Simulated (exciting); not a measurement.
Consider ZrO2, space group P4_2/nmc.

```xyz
6
Lattice="3.5961 0.0000 0.0000 0.0000 3.5961 0.0000 0.0000 0.0000 5.1770" Properties=species:S:1:pos:R:3 pbc="T T T"
Zr    1.7980    1.7980    2.5885
Zr    0.0000    0.0000    0.0000
O     1.7980    0.0000    4.1261
O     1.7980    0.0000    1.5376
O     0.0000    1.7980    3.6394
O     0.0000    1.7980    1.0509
```

Absorber: atom 3, with 2 Zr at 2.08 Å and 2 Zr at 2.37 Å (distorted tetrahedral, site symmetry 2mm). Method: exciting, all-electron LAPW+lo, PBE, exchange and screened direct term (singlet BSE), 4×4×3 shifted k points, 35 conduction bands, |G+q| up to 3 bohr⁻¹, full RPA screening with nempty = 60, Lorentzian half width 0.45 eV.

Predict the O K near-edge structure at this level.

Bound core exciton? Yes on this mesh: the first bright state (over 5 % of the brightest) lies at -0.64 eV from the Kohn–Sham onset and at -0.79 eV from the lowest bare transition of its own mesh. Maxima (height): -0.6 eV (0.93), 2.0 eV (1.00), 9.3 eV (0.46), 11.8 eV (0.46), 15.3 eV (0.31) and 20.2 eV (0.28).

Energy from the Kohn–Sham onset, core level to the lowest empty state found on the meshes used; Im ε in relative units:

```csv
E (eV),Im ε
-4.5,0.02
-4.0,0.03
-3.5,0.04
-3.0,0.05
-2.5,0.07
-2.0,0.12
-1.5,0.22
-1.0,0.57
-0.5,0.89
0.0,0.59
0.5,0.47
1.0,0.40
1.5,0.62
2.0,0.99
2.5,0.87
3.0,0.77
3.5,0.57
4.0,0.43
4.5,0.33
5.0,0.31
5.5,0.28
6.0,0.26
6.5,0.23
7.0,0.19
7.5,0.17
8.0,0.16
8.5,0.21
9.0,0.39
9.5,0.45
10.0,0.37
10.5,0.32
11.0,0.33
11.5,0.43
12.0,0.44
12.5,0.35
13.0,0.27
13.5,0.24
14.0,0.24
14.5,0.25
15.0,0.29
15.5,0.30
16.0,0.23
16.5,0.17
17.0,0.16
17.5,0.16
18.0,0.17
18.5,0.19
19.0,0.22
19.5,0.25
20.0,0.28
20.5,0.28
21.0,0.26
21.5,0.23
22.0,0.20
22.5,0.18
```

With 48 k points the binding energies are rough, and fine structure above the first lines is partly noise of the mesh. Exchange and the short-range direct term aren't converged in the kernel cutoff. The zero comes from the unshifted 4×4×3 ground-state mesh; it is exact only where the band minimum lies on that mesh. The structure is a published determination, not relaxed.

Measured cost of this study's runs, whether or not they are used above (exciting, PBE, LAPW, ZrO2, 6 atoms, k-mesh 4×4×3), on shared hosts:

| run | empty bands | hardware | runs | wall time |
| --- | --- | --- | --- | --- |
| SCF | – | 2 MPI ranks of Arm Neoverse V2 | 3 | 74 to 76 s each |
| core-level BSE | 35 | 2 MPI ranks of Arm Neoverse V2 | 1 | 28 min |
| independent-particle core spectrum, from stored matrix elements | 35 | 2 threads of Arm Neoverse V2 | 1 | 1.5 s |
| core-level BSE without the direct term, from stored matrix elements | 35 | 2 threads of Arm Neoverse V2 | 1 | 27 s |
| core-level BSE, from stored matrix elements | 35 | 2 threads of Arm Neoverse V2 | 1 | 28 s |

Each time is that of one step. Some steps read the files of earlier runs, which need not all be listed here.

[Banner, clock and machine lines of the logs are left out without a mark of their own.]

[Logs are printed without paths, hosts, clocks, repeated set-up lines and the standing remarks that a program may print on its own settings, such as how far it seeks lower states.]

[Hosts, paths, dates, database ids (printed as entryN), source tags and the programs' standing remarks are cut or masked in the printed files.]
